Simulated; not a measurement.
## Charge state +3 of Cd_F in CdF2 (Fm-3m)

Aim: the structure, spin and electronic states of Cd_F in CdF2 (Fm-3m) with charge +3. The model is a cell of 24 host atoms with 1 F taken out and 1 Cd put in.

Main program and level: unnamed code; plane-wave PAW DFT, PBE and HSE06; relaxation and single points of a defect supercell at fixed charge in a uniform background.

### Step 1. Set-up

The cell holds 24 atoms: 9 Cd and 15 F. Cell: a = 7.752 Å, b = 7.752 Å, c = 7.752 Å, α = 60.0°, β = 60.0°, γ = 60.0°. It derives from CdF2 (space group Fm-3m). Nearest the centre at fractional (0.375, 0.375, 0.375): Cd3 at 0.00 Å, Cd10 at 2.37 Å, Cd16 at 2.37 Å, Cd19 at 2.37 Å, Cd22 at 2.37 Å, F14 at 2.74 Å, F8 at 2.74 Å, F5 at 2.74 Å. The cell carries charge +3.

Coordinates:

```xyz
24
Lattice="0.0000 5.4812 5.4812 5.4812 0.0000 5.4812 5.4812 5.4812 0.0000" Properties=species:S:1:pos:R:3 pbc="T T T"
Cd    0.0000    0.0000    0.0000
F     1.3703    1.3703    1.3703
Cd    4.1109    4.1109    4.1109
Cd    2.7406    2.7406    0.0000
F     4.1109    4.1109    1.3703
F     6.8515    6.8515    4.1109
Cd    2.7406    0.0000    2.7406
F     4.1109    1.3703    4.1109
F     6.8515    4.1109    6.8515
Cd    5.4812    2.7406    2.7406
F     6.8515    4.1109    4.1109
F     9.5922    6.8515    6.8515
Cd    0.0000    2.7406    2.7406
F     1.3703    4.1109    4.1109
F     4.1109    6.8515    6.8515
Cd    2.7406    5.4812    2.7406
F     4.1109    6.8515    4.1109
F     6.8515    9.5922    6.8515
Cd    2.7406    2.7406    5.4812
F     4.1109    4.1109    6.8515
F     6.8515    6.8515    9.5922
Cd    5.4812    5.4812    5.4812
F     6.8515    6.8515    6.8515
F     9.5922    9.5922    9.5922
```

Known beforehand: the electronic dielectric constant, 2.93, and the static one, 11.01, computed on the host (DFPT, PBEsol).

The cell's shortest repeat is 7.8 Å.

### Step 2. The atoms on their starting sites, PBE

The cell holds 3 electrons fewer than the neutral one, with a uniform background that keeps it neutral on the whole.

Input file qp3.ideal/input.yaml:

```yaml
crystal:
  lattice:
    - [0.0, 2.74061729, 2.74061729]
    - [2.74061729, 0.0, 2.74061729]
    - [2.74061729, 2.74061729, 0.0]
  atoms:
    - { symbol: Cd, position: [0.0, 0.0, 0.0] }
    - { symbol: F, position: [0.25, 0.25, 0.25] }
    - { symbol: F, position: [0.75, 0.75, 0.75] }
  supercell: [2, 2, 2]
  defects: [{ substitution: { at: 2, symbol: Cd } }]
total_charge: 3
basis:
  ecutwfc: 420
  xc_grid: 2
hamiltonian:
  xc: pbe
kpoints:
  mp_grid: { grid: [1, 1, 1] }
scf:
  occupations: { method: fermi_dirac, width: 0.01 }
  max_iter: 80
output:
  forces: true
  charged_corrections:
    epsilon: 2.93
    static_epsilon: 11.01
    defect_position: [0.375, 0.375, 0.375]
  eigenvalues: true
checkpoint:
  write: "../qp3.ideal.run"
  compress: false
  write_wavefunctions: false
  write_every: 100000
```

Command:

```
dft run input.yaml --threads 4 --pin off --max-ram 9420MiB --backend cpu --events-out ev --progress --plain --runs-dir out
```

Numbers of over 12 decimals in the logs are rounded to 6 here.

What it wrote:

```text
[... repeated set-up lines and file paths are left out, and long positions are rounded to six places ...]
Engine: dft, aarch64-unknown-linux-gnu
Pseudopotentials: kind: paw
Pseudopotential: Cd, paw, valence charge 20, recommended cutoff 420 eV (normal), Cd.paw
Pseudopotential: F, paw, valence charge 7, recommended cutoff 420 eV (normal), F.paw
Functional definition: PBE
  parameter kappa = 0.804
  parameter beta = 0.066725
  exchange = pbe_x(kappa = kappa, mu = beta*pi^2/3)
  correlation = pbe_c(beta = beta)
Crystal: 24 atoms, lattice volume = 329.356 Å³
Basis set: ecut = 420 eV, 6375 PW (Γ), exchange–correlation on 108×108×108 points (8 copies of the dense FFT grid, shifted against one another)
Bands: 170, of which v1, the nominal top of the filled ones, is band 141 counted from 1 (140 counted from 0)
Symmetry: 24 space group operations
Space group: F-43m (ITA 216), of the structure as read, at distance tolerance 6.9e-5 Å
k-points: 1
Non-local potential: Cd, projectors of the file, l = 0: 3, l = 1: 2, l = 2: 2, l = 3: 1
Non-local potential: F, projectors of the file, l = 0: 2, l = 1: 2, l = 2: 1
PAW form: soft (Blöchl's): semilocal exchange-correlation on the pseudo side does not see the compensation charge
PAW one-centre angular grid: Cd, 590 points (default); XC on 64 Gauss nodes
PAW one-centre angular grid: F, 110 points (default); XC on 64 Gauss nodes
Initial density: superposition of atomic densities (neutral atoms scaled as one to the charged cell's electrons: chi_scale 0, normalization atom), corrected by the library's trained network
Initial wavefunctions: pseudopotential atomic-orbital guess
Functional: x = pbe(κ = 0.804, μ = 0.219515), c = pbe(β = 0.066725)
SCF iter   1: F=—  HF=-86445.684686 eV  |F-HF|=—  |Δ(HF+E_count)|=         —  Δρ=5.70e-2  dr2=9.28e0  ethr=1.77e-3  ⟨swp⟩=6.0  Hψ=616  notcnv=0  defer=3
preconditioner: auto → Resta (q_TF=auto, 2.659 Å⁻¹)  ε∞=4.5  [insulator: Δε(μ)=0.709 eV  Ē_g=15.866 eV  σ=0.010 eV  W_gap=1.00  n_scr=112 (ndim 8)  ℏωp=29.7 eV  f_vac=0.137  D(μ)=0.00/eV (n_scr^D=0)  ε∞_Penn≈4.5]
SCF iter   2: F=—  HF=-86442.609230 eV  |F-HF|=—  |Δ(HF+E_count)|=    3.08e0  Δρ=3.80e-2  dr2=6.03e0  ethr=1.77e-3  ⟨swp⟩=2.0  Hψ=291  notcnv=0  defer=24
SCF iter   3: F=—  HF=-86442.625069 eV  |F-HF|=—  |Δ(HF+E_count)|=   1.58e-2  Δρ=1.59e-2  dr2=1.26e0  ethr=1.77e-3  ⟨swp⟩=2.0  Hψ=291  notcnv=0  defer=24
SCF iter   4: F=—  HF=-86442.368554 eV  |F-HF|=—  |Δ(HF+E_count)|=   2.57e-1  Δρ=9.90e-3  dr2=5.02e-1  ethr=4.48e-4  ⟨swp⟩=3.0  Hψ=295  notcnv=0  defer=17
automatic band count: iteration 4 solves 163 bands in place of 170: the levels show a gap, and the empty bands left out lie too high to hold charge; the band table lists the bands solved (type scf.n_extra_bands for more)
SCF iter   5: F=—  HF=-86442.354236 eV  |F-HF|=—  |Δ(HF+E_count)|=   1.43e-2  Δρ=3.02e-2  dr2=4.67e0  ethr=1.78e-4  ⟨swp⟩=4.0  Hψ=671  notcnv=0  defer=22  recentre
automatic band count: iteration 5 solves 170 bands in place of 163: the fill leaves degenerate levels part filled, so the SCF keeps every band
SCF iter   6: F=—  HF=-86442.312242 eV  |F-HF|=—  |Δ(HF+E_count)|=   4.20e-2  Δρ=3.44e-3  dr2=5.86e-2  ethr=1.78e-4  ⟨swp⟩=2.0  Hψ=288  notcnv=0  defer=23
SCF iter   7: F=—  HF=-86442.324441 eV  |F-HF|=—  |Δ(HF+E_count)|=   1.22e-2  Δρ=2.40e-2  dr2=3.02e0  ethr=2.08e-5  ⟨swp⟩=2.0  Hψ=241  notcnv=0  defer=24  recentre
SCF iter   8: F=—  HF=-86442.374959 eV  |F-HF|=—  |Δ(HF+E_count)|=   5.05e-2  Δρ=3.57e-2  dr2=6.70e0  ethr=2.08e-5  ⟨swp⟩=2.0  Hψ=150  notcnv=0  defer=24
SCF iter   9: F=—  HF=-86442.348941 eV  |F-HF|=—  |Δ(HF+E_count)|=   2.60e-2  Δρ=3.26e-2  dr2=5.67e0  ethr=2.08e-5  ⟨swp⟩=2.0  Hψ=150  notcnv=0  defer=24
SCF iter  10: F=—  HF=-86442.302152 eV  |F-HF|=—  |Δ(HF+E_count)|=   4.68e-2  Δρ=3.31e-3  dr2=4.89e-2  ethr=2.08e-5  ⟨swp⟩=2.0  Hψ=174  notcnv=0  defer=24
[...]
SCF iter  16: F=—  HF=-86442.298342 eV  |F-HF|=—  |Δ(HF+E_count)|=   2.62e-4  Δρ=3.60e-4  dr2=6.76e-4  ethr=1.55e-7  ⟨swp⟩=1.0  Hψ=146  notcnv=0  defer=24
SCF iter  17: F=—  HF=-86442.298302 eV  |F-HF|=—  |Δ(HF+E_count)|=   4.06e-5  Δρ=2.45e-4  dr2=2.92e-4  ethr=1.55e-7  ⟨swp⟩=2.0  Hψ=151  notcnv=0  defer=24
SCF iter  18: F=—  HF=-86442.298313 eV  |F-HF|=—  |Δ(HF+E_count)|=   1.10e-5  Δρ=1.90e-4  dr2=1.61e-4  ethr=1.04e-7  ⟨swp⟩=2.0  Hψ=151  notcnv=0  defer=24
SCF iter  19: F=—  HF=-86442.298187 eV  |F-HF|=—  |Δ(HF+E_count)|=   1.26e-4  Δρ=1.74e-4  dr2=1.64e-4  ethr=5.72e-8  ⟨swp⟩=2.0  Hψ=169  notcnv=0  defer=24
SCF iter  20: F=—  HF=-86442.298174 eV  |F-HF|=—  |Δ(HF+E_count)|=   1.26e-5  Δρ=4.30e-5  dr2=8.91e-6  ethr=5.72e-8  ⟨swp⟩=1.0  Hψ=146  notcnv=0  defer=24
SCF iter  21: F=—  HF=-86442.299570 eV  |F-HF|=—  |Δ(HF+E_count)|=   1.40e-3  Δρ=3.73e-5  dr2=7.06e-6  ethr=3.16e-9  ⟨swp⟩=2.0  Hψ=252  notcnv=0  defer=24
SCF iter  22: F=—  HF=-86442.299570 eV  |F-HF|=—  |Δ(HF+E_count)|=   6.94e-8  Δρ=1.50e-5  dr2=1.11e-6  ethr=2.50e-9  ⟨swp⟩=1.0  Hψ=146  notcnv=0  defer=24
SCF iter  23: F=—  HF=-86442.299570 eV  |F-HF|=—  |Δ(HF+E_count)|=   2.40e-8  Δρ=6.71e-6  dr2=1.85e-7  ethr=3.93e-10  ⟨swp⟩=1.0  Hψ=146  notcnv=0  defer=24
SCF iter  24: F=—  HF=-86442.299570 eV  |F-HF|=—  |Δ(HF+E_count)|=   2.56e-9  Δρ=4.90e-6  dr2=1.01e-7  ethr=3.55e-11  ⟨swp⟩=8.0  Hψ=568  notcnv=0
SCF iter  25: F=-86442.299570 eV  HF=-86442.299570 eV  |F-HF|=4.86e-8  |Δ(HF+E_count)|=   6.52e-9  Δρ=3.24e-6  dr2=5.14e-8  ethr=3.55e-11  ⟨swp⟩=3.0  Hψ=403  notcnv=0
SCF 1 converged in 25 iterations: F = -86442.299570 eV  dr2 = 5.14e-8
  greatest PAW one-centre occupation: 1.000 electrons in one spin orbital (limit 2), on the Cd atom at site 3 (counted from 0), in its partial waves of l = 1
SCF converged after 25 iterations
Free energy (F): -86442.299570 eV
Harris-Foulkes:  -86442.299570 eV  (|F-HF|=4.86e-8)
Internal energy: -86442.275459 eV  (E = F + TS)
E sigma→0 (E₀):  -86442.287514 eV
Entropy (-TS):   -0.024112 eV (-1.005 meV/atom)
Fermi energy:    6.742589 eV
--- Per-component energies (eV) ---
  E_band       = -4372.862305
  E_kinetic    = 7598.294238
  E_local      = -37348.819119  (includes V_loc(G=0)·N_el)
  E_nonlocal   = 1420.357967
  E_hartree    = 16657.042761
  E_xc         = -2751.900611
  E_vxc        = -3481.593545  (∫ρ·V_xc dr)
  E_paw        = -39769.447994  (= ΣΔE_a)
  E_vpaw       = -5875.218633  (= ΣTr[D̂ρ^β])
  E_aug_tail   = 0.030458  (compensation charges beyond the density's cutoff)
  E_ewald      = -32247.833160
  E_smearing   = -0.024112  (= −TS)
  E_closure    = -0.000000  (closes the sum)
  E_deformation_potential = 45.355015  (in the stress; not in F)
  Σ components = -86442.299570   (vs F -86442.299570, Δ=0.00e0)
--- Forces (eV/Å), atoms counted from 1 ---
  atom   1  Cd     0.20260998     0.20260998     0.20260998
  atom   2  F     -0.00000000    -0.00000000     0.00000000
  atom   3  Cd     0.00000000     0.00000000     0.00000000
  [... 1 atom left out ...]
  atom   5  F     -0.00000000     0.00000000     1.36358470
  [... 4 atoms left out ...]
  atom  10  Cd     3.14888544    -3.14888544    -3.14888544
  atom  11  F     -1.36358470     0.00000000     0.00000000
  [... 2 atoms left out ...]
  atom  14  F      1.36358470     0.00000000    -0.00000000
  [... 1 atom left out ...]
  atom  16  Cd    -3.14888544     3.14888544    -3.14888544
  atom  17  F     -0.00000000    -1.36358470    -0.00000000
  [... 1 atom left out ...]
  atom  19  Cd    -3.14888544    -3.14888544     3.14888544
  atom  20  F      0.00000000     0.00000000    -1.36358470
  [... 1 atom left out ...]
  atom  22  Cd     3.14888544     3.14888544     3.14888544
  [... 2 atoms left out ...]
  max |Σ_I F_I| component: 2.22e-15 eV/Å
--- Charged-cell corrections in eV (Makov–Payne, q = +3.000 e, ε = 2.930 of the electrons, 11.010 with the ions) ---
  F (periodic)     = -86442.299570  (uncorrected; the corrections below are reported, never added to it)
  E_corr1          = +9.249422  (monopole, q²α_M/2εL)
  F Makov-Payne    = n/a  (the rows are of the electrons' constant alone; dft place-levels tells what screens the charge)
  no potential alignment in this run, which stands beside a crystal: run the host's input off dft write-host-input, and read the two finished runs by dft place-levels (neither reads a slab, a wire or a sheet, whose cell leaves a vacuum)
--- Band table (eV) ---
  k-point 0: bands = ["-95.7479", "-92.8678", "-92.8678", "-92.8678", [... 162 left out ...] "19.8378", "19.8378", "20.7197", "20.7197"]
```

Elapsed: 3 s, on 4 threads of Arm Neoverse V2, shared host; peak memory 0.52 GiB; 10 s of CPU time.

In the SCF lines HF is the Harris–Foulkes energy and dr2 the Hartree energy of the density residual, in eV; the loop may stop once dr2 is under the threshold and the program's other checks hold. Hψ counts applications of the Hamiltonian.

### Step 3. Relaxing the atoms

Each atom starts 0.05 Å or so off its site in a random direction: a symmetric start keeps its symmetry, and would miss off-centre moves and Jahn–Teller distortions.

A first try with fixed occupations did not converge (80 cycles in all, 5.8 s). This run has a Fermi–Dirac width of 0.01 eV.

qp3.relax_smeared/input.yaml, as its differences from qp3.ideal/input.yaml of step 2:

```diff
@@ -28,7 +28,10 @@
     defect_position: [0.375, 0.375, 0.375]
-  eigenvalues: true
+relax:
+  f_tol: 0.02
+  max_steps: 60
+  random_displacement: { amplitude: 0.05, seed: 13 }
 checkpoint:
-  write: "../qp3.ideal.run"
+  write: "../qp3.relax_smeared.run"
   compress: false
-  write_wavefunctions: false
+  write_wavefunctions: true
   write_every: 100000
```

What it wrote:

```text
[...]
Crystal: 24 atoms, lattice volume = 329.356 Å³
Basis set: ecut = 420 eV, 6375 PW (Γ), exchange–correlation on 108×108×108 points (8 copies of the dense FFT grid, shifted against one another)
Bands: 170, of which v1, the nominal top of the filled ones, is band 141 counted from 1 (140 counted from 0)
Symmetry: 1 space group operations
k-points: 1
[...]
SCF iter   1: F=—  HF=-86445.638491 eV  |F-HF|=—  |Δ(HF+E_count)|=         —  Δρ=5.71e-2  dr2=9.28e0  ethr=1.77e-3  ⟨swp⟩=6.0  Hψ=621  notcnv=0  defer=9
[...]
SCF iter  29: F=-86442.221415 eV  HF=-86442.221421 eV  |F-HF|=5.70e-6  |Δ(HF+E_count)|=   3.49e-6  Δρ=4.55e-5  dr2=7.30e-6  ethr=3.55e-9  ⟨swp⟩=2.0  Hψ=455  notcnv=0
SCF 1 converged in 29 iterations: F = -86442.221415 eV  dr2 = 7.30e-6
[...]
relax step   1: F+E_penalty+E_count = -86442.22141538 eV  Δ(F+E_penalty+E_count) = +0.000e0 eV  max|allowed force component| = 3.431e0 eV/Å  Δτ_max = 0.0000 Å  (29 SCF iters, dr2 threshold 1.00e-5 eV, accepted)
[...]
relax step   2: F+E_penalty+E_count = -86445.67516620 eV  Δ(F+E_penalty+E_count) = -3.454e0 eV  max|allowed force component| = 1.439e0 eV/Å  Δτ_max = 0.1938 Å  (8 SCF iters, dr2 threshold 1.00e-4 eV, accepted)
relax step   3: F+E_penalty+E_count = -86447.27933855 eV  Δ(F+E_penalty+E_count) = -1.604e0 eV  max|allowed force component| = 7.438e-1 eV/Å  Δτ_max = 0.1950 Å  (6 SCF iters, dr2 threshold 1.00e-4 eV, accepted)
relax step   4: F+E_penalty+E_count = -86447.68784570 eV  Δ(F+E_penalty+E_count) = -4.085e-1 eV  max|allowed force component| = 7.310e-2 eV/Å  Δτ_max = 0.1997 Å  (6 SCF iters, dr2 threshold 9.73e-5 eV, accepted)
relax step   5: F+E_penalty+E_count = -86447.68604686 eV  Δ(F+E_penalty+E_count) = +1.799e-3 eV  max|allowed force component| = 1.191e-1 eV/Å  Δτ_max = 0.0278 Å  (8 SCF iters, rejected (line search))
[...]
relax step   6: F+E_penalty+E_count = -86447.69060313 eV  Δ(F+E_penalty+E_count) = -2.757e-3 eV  max|allowed force component| = 2.611e-3 eV/Å  Δτ_max = 0.0139 Å  (7 SCF iters, accepted)
NSCF: frozen V_eff on 1 k-points
the band table was solved once a step of the walk had ended and its energy, with any forces and stress, was formed, with the checks that follow a solve (646 applications of the Hamiltonian). They found nothing against the state; [...]
SCF converged after 7 iterations
Free energy (F): -86447.690603 eV
[...]
Internal energy: -86447.690603 eV  (E = F + TS)
E sigma→0 (E₀):  -86447.690603 eV
Fermi energy:    7.687181 eV
[...]
--- Forces (eV/Å), atoms counted from 1 ---
  atom   1  Cd     0.00129068     0.00047456     0.00028732
  atom   2  F      0.00073668     0.00024246     0.00013939
  atom   3  Cd     0.00069852     0.00073035    -0.00054310
  atom   4  Cd    -0.00083532    -0.00001518     0.00180143
  atom   5  F     -0.00082900    -0.00131392     0.00022048
  atom   6  F      0.00026059     0.00075358    -0.00064077
  atom   7  Cd    -0.00261033     0.00142177    -0.00097612
  atom   8  F     -0.00029173     0.00086413    -0.00051079
  atom   9  F     -0.00015551    -0.00055935     0.00009227
  atom  10  Cd    -0.00081635     0.00085537     0.00155263
  atom  11  F      0.00088249     0.00076423     0.00002625
  atom  12  F      0.00075469    -0.00119224    -0.00039270
  atom  13  Cd     0.00015285    -0.00159029    -0.00150842
  atom  14  F      0.00058301     0.00119499     0.00072857
  atom  15  F     -0.00210135    -0.00114405    -0.00049732
  atom  16  Cd     0.00119130    -0.00103085     0.00069026
  atom  17  F      0.00048373    -0.00156234    -0.00076730
  atom  18  F     -0.00040402     0.00191157    -0.00005955
  atom  19  Cd     0.00117275     0.00117050    -0.00163595
  atom  20  F     -0.00063284    -0.00063245     0.00085482
  atom  21  F      0.00109061     0.00058859     0.00149734
  atom  22  Cd    -0.00104330    -0.00183446    -0.00043315
  atom  23  F     -0.00003180     0.00041176     0.00000434
  atom  24  F      0.00047654    -0.00055426     0.00004374
  max |Σ_I F_I| component: 4.55e-5 eV/Å
--- Charged-cell corrections in eV (Makov–Payne, q = +3.000 e, ε = 11.010) ---
[...]
E_corr1          = +2.461472  (monopole, q²α_M/2εL)
  F Makov-Payne    = -86445.229131  (F + E_corr1; no measured alignment; for a localised charge, not one spread in a band: unchecked)
[...]
--- Band table (eV) ---
[...]
--- Relaxed structure (6 steps of the walk, 5 accepted, 0 SCFs on fresh bases) ---
  F+E_penalty+E_count = -86447.69060313 eV   max|allowed force component| = 2.611e-3 eV/Å
  atoms:
    - { symbol: Cd, position: [0.004527, 0.003744, 0.003822] }
    - { symbol: F, position: [0.125046, 0.124928, 0.125502] }
    - { symbol: Cd, position: [0.375146, 0.374830, 0.375456] }
    - { symbol: Cd, position: [0.003602, 0.003501, 0.488937] }
    - { symbol: F, position: [0.164302, 0.163804, 0.587207] }
    - { symbol: F, position: [0.374690, 0.375005, 0.875464] }
    - { symbol: Cd, position: [0.003667, 0.488385, 0.004665] }
    - { symbol: F, position: [0.164252, 0.585876, 0.164380] }
    - { symbol: F, position: [0.374590, 0.875012, 0.375759] }
    - { symbol: Cd, position: [-0.042541, 0.514025, 0.514708] }
    - { symbol: F, position: [0.164026, 0.586020, 0.586082] }
    - { symbol: F, position: [0.375663, 0.874915, 0.875743] }
    - { symbol: Cd, position: [0.488514, 0.003983, 0.004725] }
    - { symbol: F, position: [0.585417, 0.163990, 0.164410] }
    - { symbol: F, position: [0.875440, 0.374483, 0.375726] }
    - { symbol: Cd, position: [0.514398, -0.042795, 0.514687] }
    - { symbol: F, position: [0.586608, 0.163810, 0.586091] }
    - { symbol: F, position: [0.875055, 0.374847, 0.875749] }
    - { symbol: Cd, position: [0.514355, 0.514177, -0.042177] }
    - { symbol: F, position: [0.586289, 0.585471, 0.164886] }
    - { symbol: F, position: [0.875164, 0.875028, 0.374757] }
    - { symbol: Cd, position: [0.514227, 0.514014, 0.514885] }
    - { symbol: F, position: [0.625095, 0.624880, 0.625482] }
    - { symbol: F, position: [0.875193, 0.874764, 0.875533] }
```

The job ended after 9.2 s (4 threads; peak memory 0.53 GiB).

Relaxation path:

```
step  energy less that of the first step (eV)  largest force component (eV/Å)
   1                                   0.0000                          3.4313
   2                                  -3.4538                          1.4387
   3                                  -5.0579                          0.7438
   4                                  -5.4664                          0.0731
   5                                  -5.4646                          0.1191
   6                                  -5.4692                          0.0026
```

Relaxation step 5 was tried and not accepted.

The atoms that moved most (Å, from the sites as typed, ahead of the random displacement, the mean shift of all atoms taken out):

```
atom      dx      dy      dz  length
 F11  -0.429  -0.003   0.000   0.429
 F20   0.000   0.003  -0.429   0.429
  F5   0.003   0.005   0.428   0.428
 F14   0.428  -0.004  -0.003   0.428
  F8  -0.001   0.428   0.001   0.428
 F17  -0.003  -0.427   0.002   0.427
Cd19  -0.156  -0.156   0.157   0.270
Cd16  -0.156   0.156  -0.156   0.270
```

The relaxed structure:

```xyz
24
Lattice="0.0000 5.4812 5.4812 5.4812 0.0000 5.4812 5.4812 5.4812 0.0000" Properties=species:S:1:pos:R:3 pbc="T T T"
Cd    0.0415    0.0458    0.0453
F     1.3727    1.3733    1.3702
Cd    4.1125    4.1142    4.1108
Cd    2.6992    2.6997    0.0389
F     4.1165    4.1192    1.7984
F     6.8541    6.8524    4.1093
Cd    2.7025    0.0457    2.6971
F     4.1123    1.8013    4.1116
F     6.8558    4.1128    6.8494
Cd    5.6387    2.5881    2.5843
F     6.4246    4.1115    4.1112
F     9.5958    6.8592    6.8547
Cd    0.0477    2.7036    2.6995
F     1.8000    4.1100    4.1077
F     4.1121    6.8579    6.8511
Cd    2.5866    5.6407    2.5850
F     4.1104    6.4278    4.1132
F     6.8548    9.5966    6.8510
Cd    2.5871    2.5881    5.6376
F     4.1129    4.1174    6.4227
F     6.8504    6.8511    9.5932
Cd    5.6396    5.6408    5.6360
F     6.8535    6.8547    6.8514
F     9.5938    9.5961    9.5919
```

The largest force component ends at 0.0026 eV/Å, within the tolerance of 0.02 eV/Å. The energy fell by 5.47 eV, counted from the randomly displaced start.

Neighbours of Cd3 at the end:

```
atom  distance (Å)
 F20         2.312
 F11         2.312
  F5         2.312
 F14         2.312
  F8         2.313
 F17         2.314
Cd16         2.643
Cd19         2.643
Cd10         2.644
Cd22         2.644
```

(Part 1 of 2 ends here.)

[Logs are printed without paths, hosts, clocks, repeated set-up lines and the standing remarks that a program may print on its own settings, such as how far it seeks lower states.]

[Hosts, paths, dates, database ids (printed as entryN), source tags and the programs' standing remarks are cut or masked in the printed files.]

[A defect's name tells the site on which it was built; relaxed atoms can leave that site.]

[For some hosts the program warned that the k-mesh of the response run may be too coarse for force constants and the static dielectric constant; such warnings are not shown here.]
